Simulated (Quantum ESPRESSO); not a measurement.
# CaMn2As2: orders under volume, part 2 of 2

Aim: follow moments and order energies of CaMn2As2 with volume.

Quantum ESPRESSO 7.5; PBE; plane waves with GBRV 1.5 PBE potentials, no spin-orbit coupling.

So far, absolute magnetization (μB): step 2 (volume 0.92, ferro ++) 5.11; step 3 (antiferromagnetic, Kohn–Sham states 34, start moments [0.0 …) 6.59; step 5 (cell volume +17.4 %, value 1.08 factor) 6.79.

### Step 6. An input with a fault

As a test, an input with a fault in it is run.

pw.in reads:

```
&CONTROL
  calculation = 'scf'
  prefix = 'pwscf'
  outdir = './tmp'
  pseudo_dir = './pseudo'
  disk_io = 'nowf'
  tprnfor = .true.
  tstress = .true.
/
&SYSTEM
  ibrav = 0
  nat = 5
  ntyp = 3
  ecutwfc = 12
  ecutrho = 280
  nbnd = 38
  occupations = 'smearing'
  smearing = 'fd'
  degauss = 0.00367493
  nspin = 2
  starting_magnetization(1) = 0
  starting_magnetization(2) = 0.2333
  starting_magnetization(3) = 0
/
&ELECTRONS
  conv_thr = 1d-08
  electron_maxstep = 50
  mixing_beta = 0.3
/
ATOMIC_SPECIES
Ca     40.0780 ca_pbe_v1.uspp.F.UPF
Mn     54.9380 mn_pbe_v1.5.uspp.F.UPF
As     74.9216 as_pbe_v1.uspp.F.UPF
CELL_PARAMETERS angstrom
   4.0003377127    0.0000000000    0.0000000000
  -2.0001688564    3.4643940829    0.0000000000
   0.0000000000    0.0000000000    6.9955350000
ATOMIC_POSITIONS crystal
Ca      0.0000000000    0.0000000000    0.0000000000
Mn      0.3333333300    0.6666666700    0.6158690000
Mn      0.6666666700    0.3333333300    0.3841310000
As      0.6666666700    0.3333333300    0.7290990000
As      0.3333333300    0.6666666700    0.2709010000
K_POINTS automatic
8 8 4 0 0 0
```

On the command line:

```sh
$ OMP_NUM_THREADS=1 mpirun -n 2 pw.x -nk 2 -in pw.in > pw.out
```

Output:

```text
[banner, memory and clock lines left out]
Program PWSCF v.7.5 starts

     Message from routine setup:
     using ibrav=0 with symmetry is DISCOURAGED, use correct ibrav instead

     bravais-lattice index     =            0
     lattice parameter (alat)  =       7.5595  a.u.
     unit-cell volume          =     654.2466 (a.u.)^3
     number of atoms/cell      =            5
     number of atomic types    =            3
     number of electrons       =        50.00
     number of Kohn-Sham states=           38
     kinetic-energy cutoff     =      12.0000  Ry
     charge density cutoff     =     280.0000  Ry
     scf convergence threshold =      1.0E-08
     mixing beta               =       0.3000
     number of iterations used =            8  plain     mixing
     Exchange-correlation= SLA  PW   PBE  PBE
                           (   1   4   3   4   0   0   0)

     [... lines left out ...]
     PseudoPot. # 1 for Ca read from file:
     ca_pbe_v1.uspp.F.UPF
     Pseudo is Ultrasoft + core correction, Zval = 10.0

     PseudoPot. # 2 for Mn read from file:
     mn_pbe_v1.5.uspp.F.UPF
     Pseudo is Ultrasoft + core correction, Zval = 15.0

     PseudoPot. # 3 for As read from file:
     as_pbe_v1.uspp.F.UPF
     Pseudo is Ultrasoft + core correction, Zval =  5.0

     atomic species   valence    mass     pseudopotential
     Ca               10.00    40.07800     Ca( 1.00)
     Mn               15.00    54.93800     Mn( 1.00)
     As                5.00    74.92160     As( 1.00)

     Starting magnetic structure
     atomic species   magnetization
     Ca              0.000
     Mn              0.233
     As              0.000

     12 Sym. Ops., with inversion, found

   Cartesian axes

     site n.     atom                  positions (alat units)
         1        Ca     tau(   1) = (   0.0000000   0.0000000   0.0000000  )
         2        Mn     tau(   2) = (  -0.0000000   0.5773503   1.0769924  )
         3        Mn     tau(   3) = (   0.5000000   0.2886751   0.6717437  )
         4        As     tau(   4) = (   0.5000000   0.2886751   1.2750017  )
         5        As     tau(   5) = (  -0.0000000   0.5773503   0.4737344  )

     number of k points=    35  Fermi-Dirac smearing, width (Ry)=  0.0037

     Dense  grid:    51725 G-vectors     FFT dimensions: (  45,  45,  72)

     Smooth grid:     3707 G-vectors     FFT dimensions: (  18,  18,  30)

     Check: negative core charge=   -0.000021
     Generating pointlists ...
     new r_m :   0.3081 (alat units)  2.3289 (a.u.) for type    1
     new r_m :   0.2488 (alat units)  1.8811 (a.u.) for type    2
     new r_m :   0.2488 (alat units)  1.8811 (a.u.) for type    3

     Initial potential from superposition of free atoms

     starting charge      48.9939, renormalised to      50.0000
     Starting wfcs are   44 randomized atomic wfcs

     Self-consistent Calculation

     iteration #  1     ecut=    12.00 Ry     beta= 0.30
     Davidson diagonalization with overlap
     ethr =  1.00E-02,  avg # of iterations =  4.9

     total energy              =    -545.11607323 Ry
     estimated scf accuracy    <      39.72750121 Ry

     total magnetization       =     0.96 Bohr mag/cell
     absolute magnetization    =     1.01 Bohr mag/cell

     [... further iterations left out ...]

     iteration # 23     ecut=    12.00 Ry     beta= 0.30
     Davidson diagonalization with overlap
     ethr =  5.16E-11,  avg # of iterations =  3.9

     negative rho (up, down):  1.741E-04 1.736E-04

     Magnetic moment per site  (integrated on atomic sphere of radius R)
     atom   1 (R=0.308)  charge=  8.3922  magn= -0.0000
     atom   2 (R=0.249)  charge= 13.2077  magn= -0.0011
     atom   3 (R=0.249)  charge= 13.2077  magn= -0.0011
     atom   4 (R=0.249)  charge=  2.6725  magn=  0.0000
     atom   5 (R=0.249)  charge=  2.6725  magn=  0.0000

     End of self-consistent calculation

     [... lines left out ...]
     the Fermi energy is    10.4399 ev

!    total energy              =    -548.65509698 Ry
     estimated scf accuracy    <          4.3E-09 Ry
     smearing contrib. (-TS)   =      -0.00350054 Ry
     internal energy E=F+TS    =    -548.65159644 Ry

     The total energy is F=E-TS. E is the sum of the following terms:
     one-electron contribution =    -286.49384021 Ry
     hartree contribution      =     149.03460676 Ry
     xc contribution           =    -121.11787329 Ry
     ewald contribution        =    -290.07448969 Ry

     total magnetization       =    -0.00 Bohr mag/cell
     absolute magnetization    =     0.00 Bohr mag/cell

     convergence has been achieved in  23 iterations

     negative rho (up, down):  1.741E-04 1.736E-04

     Forces acting on atoms (cartesian axes, Ry/au):

     atom    1 type  1   force =     0.00000000    0.00000000    0.00000000
     atom    2 type  2   force =     0.00000000    0.00000000   -0.10218846
     atom    3 type  2   force =     0.00000000    0.00000000    0.10218846
     atom    4 type  3   force =    -0.00000000   -0.00000000   -0.04881021
     atom    5 type  3   force =     0.00000000    0.00000000    0.04881021

     Total force =     0.160156     Total SCF correction =     0.000266

     Computing stress (Cartesian axis) and pressure

     negative rho (up, down):  1.741E-04 1.736E-04
          total   stress  (Ry/bohr**3)                   (kbar)     P=   -15146.09
  -0.10289061  -0.00000000   0.00000000       -15135.73       -0.00        0.00
  -0.00000000  -0.10289061   0.00000000           -0.00   -15135.73        0.00
  -0.00000000  -0.00000000  -0.10310183           -0.00       -0.00   -15166.80
```

Run time: 34 s. Hardware: 2 MPI ranks of Intel Xeon 6975P-C (Granite Rapids), shared host; peak memory 0.35 GiB.

The run converged, but its input is faulty, so its numbers are not to be trusted.

The fault in the input: a cutoff far too low.

The two runs compared:

```tsv
quantity	this run	same start on sound input	difference
largest moment (μB)	0.0010614	2.5381	-2.54
magnetization (μB)	0	5.245	-5.25
absolute magnetization (μB)	0	5.883	-5.88
```

One result that differs is the largest moment, 0.00106 μB against 2.54 μB.

### Step 7. The series

The runs not shown differ from these in the moved quantity alone.

States, by row:

```tsv
volume	ferro ++	antiferro +-	no spin polarisation
0.92	ferromagnetic	antiferromagnetic	non-magnetic
0.96	ferromagnetic	antiferromagnetic	non-magnetic
1	ferromagnetic	antiferromagnetic	non-magnetic
1.04	ferromagnetic	antiferromagnetic	non-magnetic
1.08	ferromagnetic	antiferromagnetic	non-magnetic
```

The largest site moment by volume:

```tsv
volume (factor)	ferro ++ (μB)	antiferro +- (μB)
0.9200	2.19	2.82
0.9600	2.38	3.03
1.0000	2.54	3.20
1.0400	2.71	3.36
1.0800	2.93	3.49
```

Table of energy less that of the parallel start by volume; values in meV a seeded atom:

```tsv
volume (factor)	antiferro +-	no spin polarisation
0.9200	-91.5	328
0.9600	-153	401
1.0000	-214	481
1.0400	-273	567
1.0800	-322	662
```

Energy over the lowest against volume; values in meV an atom:

```tsv
volume (factor)	ferro ++	antiferro +-	no spin polarisation
0.9200	140	104	271
0.9600	117	55.6	277
1.0000	110	23.9	302
1.0400	115	6.22	342
1.0800	129	0	394
```

### Step 8. What came out

| Item | Value |
| --- | --- |
| moment, parallel start | 2.19 to 2.93 μB |
| states met from these starts | antiferromagnetic and ferromagnetic |

**Reading.** The moment of the parallel start goes from 2.19 μB at 0.92 to 2.93 μB at 1.08. The net moment of the cell goes from 4.52 to 6.22 μB. The radius of the spheres follows the nearest distance, so part of the change of the site moments is the spheres'. The largest moment of the start antiferro +- lies between 2.82 and 3.49 μB. The start antiferro +- lies under the parallel one at every finished point, by 91.5 to 322 meV a seeded atom.

[Logs and program files are shortened in this print: banners, set-up blocks, solver, clock and traceback lines can be left out without a mark of their own.]

[Logs are printed without paths, hosts, clocks, repeated set-up lines and the standing remarks that a program may print on its own settings, such as how far it seeks lower states.]

[Hosts, paths, dates, database ids (printed as entryN), source tags and the programs' standing remarks are cut or masked in the printed files.]

[Where a cell is said to come from a database of computed structures, the database is the Materials Project.]
